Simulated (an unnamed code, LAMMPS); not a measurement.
# Convergence of a linear-scaling basis for Li+ FSI- in vinylene carbonate and ethylene carbonate at 330 K (118 atoms)

Aim: test how closely localised support functions follow the reference on Li+ FSI- in vinylene carbonate and ethylene carbonate at 330 K (118 atoms), and at what cost. A setting counts as converged where the r.m.s. difference of forces stays under 1 % of the r.m.s. force.

Program: the unnamed code. Level of theory: Kohn-Sham DFT, PBE+D3(BJ), PAW (set soft_2), plane waves. Results are calculated unless marked as measured.

**1. Set-up**

The cell holds 118 atoms: 42 O, 30 C, 28 H, 3 N, 6 S, 6 F and 3 Li. Its edges and angles: a = 11.602 Å, b = 11.602 Å, c = 11.602 Å, α = 90.0°, β = 90.0°, γ = 90.0°. 6 vinylene carbonate, 4 ethylene carbonate, 3 Li+, 3 FSI- placed at random, at 1.52 g/cm³; overlaps pushed apart, then 10 ps at 550 K with Joung-Cheatham ions (J. Phys. Chem. B 112, 9020 (2008)); MMFF94 bonds, angles, torsions, charges and radii (Halgren, J. Comput. Chem. 17, 490 (1996)) in harmonic and 12-6 forms; charges of ions scaled by 0.8. Snapshot after 30 ps at 330 K and fixed volume.

Before any run, some limits are plain. The network of contacts between molecules at the start is that of the classical potential that made the cell, and needn't be the one that DFT or experiment would give. The density was typed from a rule of thumb and may lie off the real one at this temperature. Only the Γ point is sampled, in a cell whose shortest periodic width is 12 Å.

**2. How the cell was made**

A classical potential makes the cell, at a small fraction of what the same run would cost in DFT.

This step: classical MD, Joung-Cheatham ions (J. Phys. Chem. B 112, 9020 (2008)); MMFF94 bonds, angles, torsions, charges and radii (Halgren, J. Comput. Chem. 17, 490 (1996)) in harmonic and 12-6 forms; charges of ions scaled by 0.8 (LAMMPS 22 Jul 2025 - Update 4).

Contents of in.lmp:

```
# Li+ FSI- in vinylene carbonate and ethylene carbonate
units real
atom_style full
boundary p p p
bond_style harmonic
angle_style harmonic
dihedral_style opls
improper_style harmonic
special_bonds lj 0 0 0.5 coul 0 0 0.75
read_data data.lmp
neigh_modify delay 0 every 1 check yes one 4000
comm_modify cutoff 12.0
timestep 0.5
thermo_style custom step time temp pe press density
thermo_modify norm yes
# push overlapping molecules apart
pair_style soft 2.6
pair_coeff * * 0.0
variable a equal ramp(1,60)
fix ad all adapt 1 pair soft a * * v_a
velocity all create 550 320084 mom yes dist gaussian
fix lim all nve/limit 0.03
fix lan all langevin 550 550 50 320085 zero yes
thermo 1000
run 3000 post no
unfix ad
pair_style lj/cut/coul/long 9.0
pair_modify mix arithmetic tail yes
pair_coeff 1 1 0.0763 2.9870   # O
pair_coeff 2 2 0.0678 3.4070   # C
pair_coeff 3 3 0.0763 3.0430   # O
pair_coeff 4 4 0.0678 3.3680   # C
pair_coeff 5 5 0.0216 2.5400   # H
pair_coeff 6 6 0.0721 3.5530   # N
# [... 23 lines left out ...]
compute msd all msd com yes
thermo 7500
fix md all nvt temp 330 330 100
run 30000 post no
print "== T330: mean square displacement over the hold $(c_msd[4]:%.2f) A^2"
unfix md
uncompute msd
write_dump all custom T330.dump id type xs ys zs modify sort id
```

Command:

```console
$ lmp -in in.lmp -log none -nocite
```

Numbers of over 12 decimals in the logs are rounded to 6 here.

The program printed:

```text
LAMMPS (22 Jul 2025 - Update 4)
Reading data file ...
  orthogonal box = (0 0 0) to (11.60247 11.60247 11.60247)
  118 atoms
  orthogonal box = (0 0 0) to (11.60247 11.60247 11.60247)
  112 bonds
  173 angles
  166 dihedrals
  22 impropers
   Step          Time           Temp          PotEng         Press         Density
         0   0              550            0.86556373     243.03556      1.5200002
      1000   500            520.35839      2.0821731      17086.037      1.5200002
      2000   1000           535.89296      2.0992954      10618.124      1.5200002
      3000   1500           569.50634      2.0855687      23362.562      1.5200002
PPPM initialization ...
  G vector (1/distance) = 0.30995545
  grid = 8 8 8
  estimated relative force accuracy = 2.1395134e-05
   Step          Time           Temp          PotEng         Press         Density
[... 14 lines left out ...]
      2000   1000           539.83814     -2.6208934     -1984.096       1.5200002
   Step          Time           Temp          PotEng         Press         Density
      2000   1000           539.83814     -2.6208934     -1984.096       1.5200002
[... 5 lines left out ...]
   Step          Time           Temp          PotEng         Press         Density
[... 4 lines left out ...]
   Step          Time           Temp          PotEng         Press         Density
[... 2 lines left out ...]
     30000   29000          364.79283     -3.6084031      7294.0937      1.5200002
     37500   36500          308.42675     -3.6198352      1415.898       1.5200002
     45000   44000          314.81625     -3.7557918      4213.2584      1.5200002
     47000   46000          333.94463     -3.6428181      5985.1051      1.5200002
== T330: mean square displacement over the hold 12.70 A^2
```

The input also reads data.lmp (atoms, bonds and types; not printed here).

**3. Plane-wave single point**

The first run uses the default basis; a harder plane-wave run follows as the reference for the support functions.

Contents of input.yaml:

```yaml
crystal:
  lattice:
    - [11.60247, 0.0, 0.0]
    - [0.0, 11.60247, 0.0]
    - [0.0, 0.0, 11.60247]
  atoms:
    - { symbol: O, position: [0.27094, 0.47291, 0.87919] }
    - { symbol: C, position: [0.29818, 0.37197, 0.89269] }
    - { symbol: O, position: [0.41188, 0.33401, 0.88134] }
    - { symbol: C, position: [0.40572, 0.22471, 0.93216] }
    - { symbol: C, position: [0.28997, 0.1815, 0.90119] }
    - { symbol: O, position: [0.22581, 0.2803, 0.91937] }
    - { symbol: H, position: [0.47487, 0.17831, 0.89542] }
    - { symbol: H, position: [0.41181, 0.24214, 0.02404] }
    - { symbol: H, position: [0.28258, 0.15485, 0.80654] }
    - { symbol: H, position: [0.25723, 0.11791, 0.96049] }
    - { symbol: O, position: [0.8497, 0.08638, 0.29551] }
    - { symbol: C, position: [0.89834, 0.0062, 0.24813] }
    - { symbol: O, position: [0.98552, 0.0284, 0.17559] }
    - { symbol: C, position: [0.05146, 0.92744, 0.16817] }
    - { symbol: C, position: [0.97757, 0.83331, 0.21369] }
    - { symbol: O, position: [0.91332, 0.89987, 0.29398] }
    - { symbol: H, position: [0.08719, 0.92011, 0.08152] }
    - { symbol: H, position: [0.12952, 0.94414, 0.21819] }
    - { symbol: H, position: [0.91371, 0.80069, 0.15491] }
    - { symbol: H, position: [0.01686, 0.76214, 0.25481] }
    - { symbol: O, position: [0.16072, 0.74209, 0.40898] }
    - { symbol: C, position: [0.14647, 0.65763, 0.46751] }
    - { symbol: O, position: [0.23733, 0.59789, 0.51028] }
    - { symbol: C, position: [0.18529, 0.52869, 0.59054] }
    - { symbol: C, position: [0.06489, 0.51531, 0.55744] }
    - { symbol: O, position: [0.04748, 0.62392, 0.51076] }
    - { symbol: H, position: [0.21999, 0.44532, 0.58115] }
    - { symbol: H, position: [0.20407, 0.56772, 0.67429] }
    - { symbol: H, position: [0.0284, 0.45442, 0.49914] }
    - { symbol: H, position: [0.00704, 0.49232, 0.62658] }
    - { symbol: O, position: [0.62307, 0.04636, 0.37096] }
    - { symbol: C, position: [0.63512, 0.95776, 0.42344] }
    - { symbol: O, position: [0.70622, 0.93208, 0.5154] }
    - { symbol: C, position: [0.71292, 0.81083, 0.5163] }
    - { symbol: C, position: [0.60088, 0.77519, 0.46609] }
    - { symbol: O, position: [0.58657, 0.8596, 0.38117] }
    - { symbol: H, position: [0.78225, 0.7856, 0.46552] }
    - { symbol: H, position: [0.72085, 0.76402, 0.59657] }
    - { symbol: H, position: [0.60644, 0.68674, 0.43088] }
    - { symbol: H, position: [0.54119, 0.79067, 0.52827] }
    - { symbol: "N", position: [0.71902, 0.47956, 0.2303] }
    - { symbol: S, position: [0.68719, 0.35563, 0.18517] }
    - { symbol: O, position: [0.61806, 0.28318, 0.25914] }
    - { symbol: O, position: [0.77547, 0.29269, 0.12342] }
    - { symbol: F, position: [0.59715, 0.3782, 0.08473] }
    - { symbol: S, position: [0.78587, 0.46433, 0.34439] }
    - { symbol: O, position: [0.82837, 0.35182, 0.38035] }
    - { symbol: O, position: [0.74906, 0.54326, 0.43277] }
    - { symbol: F, position: [0.90706, 0.51391, 0.30377] }
    - { symbol: "N", position: [0.22152, 0.05742, 0.45146] }
    - { symbol: S, position: [0.13466, 0.15051, 0.48768] }
    - { symbol: O, position: [0.02487, 0.14005, 0.43652] }
    - { symbol: O, position: [0.18215, 0.26859, 0.48817] }
    - { symbol: F, position: [0.11096, 0.11425, 0.61805] }
    - { symbol: S, position: [0.34346, 0.08704, 0.49645] }
    - { symbol: O, position: [0.36047, 0.11453, 0.6173] }
    - { symbol: O, position: [0.42506, 0.14916, 0.42424] }
    - { symbol: F, position: [0.39724, 0.96311, 0.48835] }
    - { symbol: "N", position: [0.40209, 0.83682, 0.23128] }
    - { symbol: S, position: [0.41488, 0.93123, 0.13286] }
    - { symbol: O, position: [0.48658, 0.89735, 0.04018] }
    - { symbol: O, position: [0.43126, 0.04855, 0.17477] }
    - { symbol: F, position: [0.29825, 0.93618, 0.06474] }
    - { symbol: S, position: [0.3414, 0.72716, 0.1783] }
    - { symbol: O, position: [0.39558, 0.65907, 0.08724] }
    - { symbol: O, position: [0.21573, 0.73439, 0.16151] }
    - { symbol: F, position: [0.34786, 0.63978, 0.28458] }
    - { symbol: O, position: [0.86712, 0.94283, 0.75021] }
    - { symbol: C, position: [0.96777, 0.91252, 0.74945] }
    - { symbol: O, position: [0.02028, 0.86274, 0.65227] }
    - { symbol: C, position: [0.13474, 0.86528, 0.68443] }
    - { symbol: C, position: [0.14816, 0.91085, 0.78923] }
    - { symbol: O, position: [0.04412, 0.93499, 0.84047] }
    - { symbol: H, position: [0.19835, 0.83231, 0.61678] }
    - { symbol: H, position: [0.21874, 0.95838, 0.8334] }
    - { symbol: O, position: [0.14032, 0.65749, 0.95544] }
    - { symbol: C, position: [0.04284, 0.62311, 0.93362] }
    - { symbol: O, position: [0.99716, 0.61757, 0.82152] }
    [... 34 atom lines left out ...]
    - { symbol: O, position: [0.19378, 0.23521, 0.20207] }
    - { symbol: H, position: [0.09492, 0.50154, 0.21757] }
    - { symbol: H, position: [0.02027, 0.27953, 0.18799] }
    - { symbol: Li, position: [0.86271, 0.16706, 0.42383] }
    - { symbol: Li, position: [0.52364, 0.15979, 0.29871] }
    - { symbol: Li, position: [0.28994, 0.61634, 0.96348] }
kpoints:
  mp_grid: { grid: [1, 1, 1] }
hamiltonian:
  xc: pbe
  dispersion: d3bj
scf:
  occupations: { method: fermi_dirac, width: 0.05 }
output:
  forces: true
  stress: true
  populations: true
  dos:
    method: { smearing: { sigma: 0.08 } }
    de: 0.1
    projected: { site_lists: { C: [C], F: [F], H: [H], Li: [Li], "N": ["N"] } }
  eigenvalues: true
  write_density: true
  write_potential: true
  volumetric_format: npy
```

Command:

```console
$ dft run input.yaml --threads 8 --pin off --max-ram 15872MiB --backend cpu --events-out ev --progress --plain --runs-dir out
```

The program printed:

```text
Engine: dft, aarch64-unknown-linux-gnu
Pseudopotentials: kind: paw
Pseudopotential: O, paw, valence charge 6, recommended cutoff 420 eV (normal), O.paw
Pseudopotential: C, paw, valence charge 4, recommended cutoff 420 eV (normal), C.paw
Pseudopotential: H, paw, valence charge 1, recommended cutoff 420 eV (normal), H.paw
Pseudopotential: N, paw, valence charge 5, recommended cutoff 420 eV (normal), N.paw
Pseudopotential: S, paw, valence charge 6, recommended cutoff 420 eV (normal), S.paw
Pseudopotential: F, paw, valence charge 7, recommended cutoff 420 eV (normal), F.paw
Pseudopotential: Li, paw, valence charge 3, recommended cutoff 420 eV (normal), Li.paw
[... 5 lines on functional and potentials left out ...]
Crystal: 118 atoms, lattice volume = 1561.893 Å³
Basis set: ecut = 420 eV, 30551 PW (Γ), exchange–correlation on 160×160×160 points (8 copies of the dense FFT grid, shifted against one another)
Bands: 369, of which v1, the nominal top of the filled ones, is band 251 counted from 1 (250 counted from 0)
Symmetry: 1 space group operations
Space group: P1 (ITA 1), of the structure as read, at distance tolerance 1.2e-4 Å
k-points: 1
[... 15 lines on functional and potentials left out ...]
Initial density: superposition of atomic densities (neutral atoms: chi_scale 0, normalization atom), corrected by the library's trained network
Initial wavefunctions: pseudopotential atomic-orbital guess
Functional: x = pbe(κ = 0.804, μ = 0.219515), c = pbe(β = 0.066725)
SCF iter   1: F=—  HF=-43803.382743 eV  |F-HF|=—  |Δ(HF+E_count)|=         —  Δρ=7.23e-3  dr2=1.26e0  ethr=1.77e-3  ⟨swp⟩=6.0  Hψ=1746  notcnv=0  defer=30
preconditioner: auto → Resta (q_TF=auto, 2.258 Å⁻¹)  ε∞=2.6  [insulator: Δε(μ)=4.157 eV  Ē_g=16.458 eV  σ=0.050 eV  W_gap=1.00  n_scr=304 (ndim 8)  ℏωp=20.7 eV  f_vac=0.299  D(μ)=0.00/eV (n_scr^D=0)  ε∞_Penn≈2.6]
SCF iter   2: F=—  HF=-43803.040607 eV  |F-HF|=—  |Δ(HF+E_count)|=   3.42e-1  Δρ=4.11e-3  dr2=3.13e-1  ethr=2.52e-4  ⟨swp⟩=2.0  Hψ=609  notcnv=0  defer=112
SCF iter   3: F=—  HF=-43802.984053 eV  |F-HF|=—  |Δ(HF+E_count)|=   5.66e-2  Δρ=1.94e-3  dr2=1.14e-1  ethr=6.23e-5  ⟨swp⟩=3.0  Hψ=484  notcnv=0  defer=112
SCF iter   4: F=—  HF=-43802.948662 eV  |F-HF|=—  |Δ(HF+E_count)|=   3.54e-2  Δρ=7.86e-4  dr2=1.42e-2  ethr=2.27e-5  ⟨swp⟩=2.0  Hψ=631  notcnv=0  defer=113
SCF iter   5: F=—  HF=-43802.945030 eV  |F-HF|=—  |Δ(HF+E_count)|=   3.63e-3  Δρ=5.23e-4  dr2=3.97e-3  ethr=2.83e-6  ⟨swp⟩=2.0  Hψ=474  notcnv=0  defer=113
SCF iter   6: F=—  HF=-43802.944210 eV  |F-HF|=—  |Δ(HF+E_count)|=   8.20e-4  Δρ=1.57e-4  dr2=3.60e-4  ethr=7.91e-7  ⟨swp⟩=2.0  Hψ=497  notcnv=0  defer=113
SCF iter   7: F=—  HF=-43802.944264 eV  |F-HF|=—  |Δ(HF+E_count)|=   5.39e-5  Δρ=7.90e-5  dr2=9.05e-5  ethr=7.16e-8  ⟨swp⟩=2.0  Hψ=480  notcnv=0  defer=113
SCF iter   8: F=—  HF=-43802.944225 eV  |F-HF|=—  |Δ(HF+E_count)|=   3.84e-5  Δρ=2.51e-5  dr2=9.79e-6  ethr=1.80e-8  ⟨swp⟩=2.0  Hψ=506  notcnv=0  defer=113
SCF iter   9: F=—  HF=-43802.944226 eV  |F-HF|=—  |Δ(HF+E_count)|=   3.81e-7  Δρ=9.50e-6  dr2=1.51e-6  ethr=1.95e-9  ⟨swp⟩=2.0  Hψ=495  notcnv=0  defer=113
SCF iter  10: F=—  HF=-43802.944226 eV  |F-HF|=—  |Δ(HF+E_count)|=   4.86e-8  Δρ=5.64e-6  dr2=4.74e-7  ethr=3.01e-10  ⟨swp⟩=2.0  Hψ=495  notcnv=0  defer=113
SCF iter  11: F=-43802.944226 eV  HF=-43802.944226 eV  |F-HF|=2.13e-8  |Δ(HF+E_count)|=   7.75e-8  Δρ=1.59e-6  dr2=4.31e-8  ethr=1.99e-11  ⟨swp⟩=17.0  Hψ=3397  notcnv=0
SCF 1 converged in 11 iterations: F = -43802.944226 eV  dr2 = 4.31e-8
  greatest PAW one-centre occupation: 1.000 electrons in one spin orbital (limit 2), on the Li atom at site 115 (counted from 0), in its partial waves of l = 0
WARN: The input density's exchange-correlation potential varies sharply where the density is thin. Do not read a vacuum level from v_tot or v_xc, or from such a field of the output density. On a cell that repeats whose density bears no net charge and no dipole along the vacuum's axis use v_es (v_loc + v_h of the components); [...]
SCF converged after 11 iterations
Free energy (F): -43802.944226 eV
Harris-Foulkes:  -43802.944226 eV  (|F-HF|=2.13e-8)
Internal energy: -43802.944226 eV  (E = F + TS)
E sigma→0 (E₀):  -43802.944226 eV
Fermi energy:    2.168052 eV
--- Per-component energies (eV) ---
  E_band       = -4638.425081
  E_kinetic    = 12896.389113
  E_local      = -47607.149884  (includes V_loc(G=0)·N_el)
  E_nonlocal   = 3526.734502
  E_hartree    = 18122.574978
  E_xc         = -6038.698359
  E_vxc        = -7436.238107  (∫ρ·V_xc dr)
  E_paw        = -14897.932488  (= ΣΔE_a)
  E_vpaw       = -2263.381111  (= ΣTr[D̂ρ^β])
  E_aug_tail   = 0.077736  (compensation charges beyond the density's cutoff)
  E_ewald      = -9797.699384
  E_disp       = -7.240441  (pairwise vdW)
  E_smearing   = -0.000000  (= −TS)
  E_closure    = 0.000000  (closes the sum)
  Σ components = -43802.944226   (vs F -43802.944226, Δ=0.00e0)
--- Forces (eV/Å), atoms counted from 1 ---
  atom   1  O     -0.14997737    -1.60836953     0.41774823
  atom   2  C      0.60167397     0.85768962    -0.53825925
  atom   3  O     -2.44652505     1.88081340    -0.45588857
  atom   4  C      0.94129111    -0.86008534     0.66837402
  atom   5  C      0.27953076    -1.83297635    -1.36347040
  atom   6  O     -0.65299955     3.55443236    -0.46693857
  atom   7  H      1.01014052    -1.14026977    -0.06790606
  atom   8  H      0.34018978    -0.69913622     0.55149175
  atom   9  H      0.13421786     0.11615783     1.14147178
  atom  10  H     -0.03412957    -0.64640118     0.16928829
  atom  11  O     -1.22605810    -1.05909431    -1.07982157
  atom  12  C      2.45772623     1.38724879     2.54791263
  atom  13  O     -1.44344016     0.50753482    -1.16409517
  atom  14  C      2.72415426    -0.42789808    -1.26913763
[...]
atom 117  Li    -0.37027552    -0.26103158    -0.37241090
  atom 118  Li     0.65632076     0.25173836    -0.28967672
  max |Σ_I F_I| component: 1.27e-4 eV/Å
--- Stress (GPa, compression-positive) ---
        3.852669      -0.943046      -0.848985
       -0.943045       2.239774      -0.522054
       -0.848985      -0.522054       2.038470
  P = ⅓ Tr σ = 2.7103 GPa (27.103 kbar)
--- Band table (eV) ---
  k-point 0: bands = ["-43.3277", "-43.0848", "-42.7622", "-25.9216", [... 353 levels ...], "10.3961", "10.4204", "10.5075", "10.5273", "10.6175", "10.6487", "10.6917", "10.7224", "10.7707", "10.8123", "10.8845", "10.9567"]
--- Löwdin populations: 118 sites ---
  site symbol       q [e]
     0      O      6.4103
     1      C      3.2956
     2      O      6.2668
[...]
117     Li      2.2386
  spilling = 0.015435 (of n_electrons = 502.000000)
```

The job ended after 12 s (8 threads of Arm Neoverse V2, shared host; peak memory 2 GiB).

Reading the cycles: dr2 is the Hartree energy of the density residual (eV), the measure of convergence; HF is the Harris–Foulkes estimate of the energy, which meets the free energy F at convergence.

The program notes that the exchange-correlation potential is rough where the density is thin.

Read from the output:

```
free energy                                      : -43802.9442 eV
free energy per atom                             : -371.2114 eV/atom
SCF cycles                                       : 11
pressure                                         : 2.71 GPa
r.m.s. force component                           : 1.327 eV/Å
longest force                                    : 5.766 eV/Å
Fermi energy                                     : 2.168 eV
gap (highest filled to lowest empty level) : 3.593 eV
spilling of the projection                       : 0.01544
```

The r.m.s. force component of 1.3 eV/Å sets the scale for the differences below.

(Part 1 of 4 ends here.)

[Logs are printed without paths, hosts, clocks, repeated set-up lines and the standing remarks that a program may print on its own settings, such as how far it seeks lower states.]

[Hosts, paths, dates, database ids (printed as entryN), source tags and the programs' standing remarks are cut or masked in the printed files.]

[The MMFF94 radii named for the starting cell were scaled by 0.96; in molecules described by MMFF94, hydrogen bound to N, O or S took a small fixed 12-6 site in their place.]
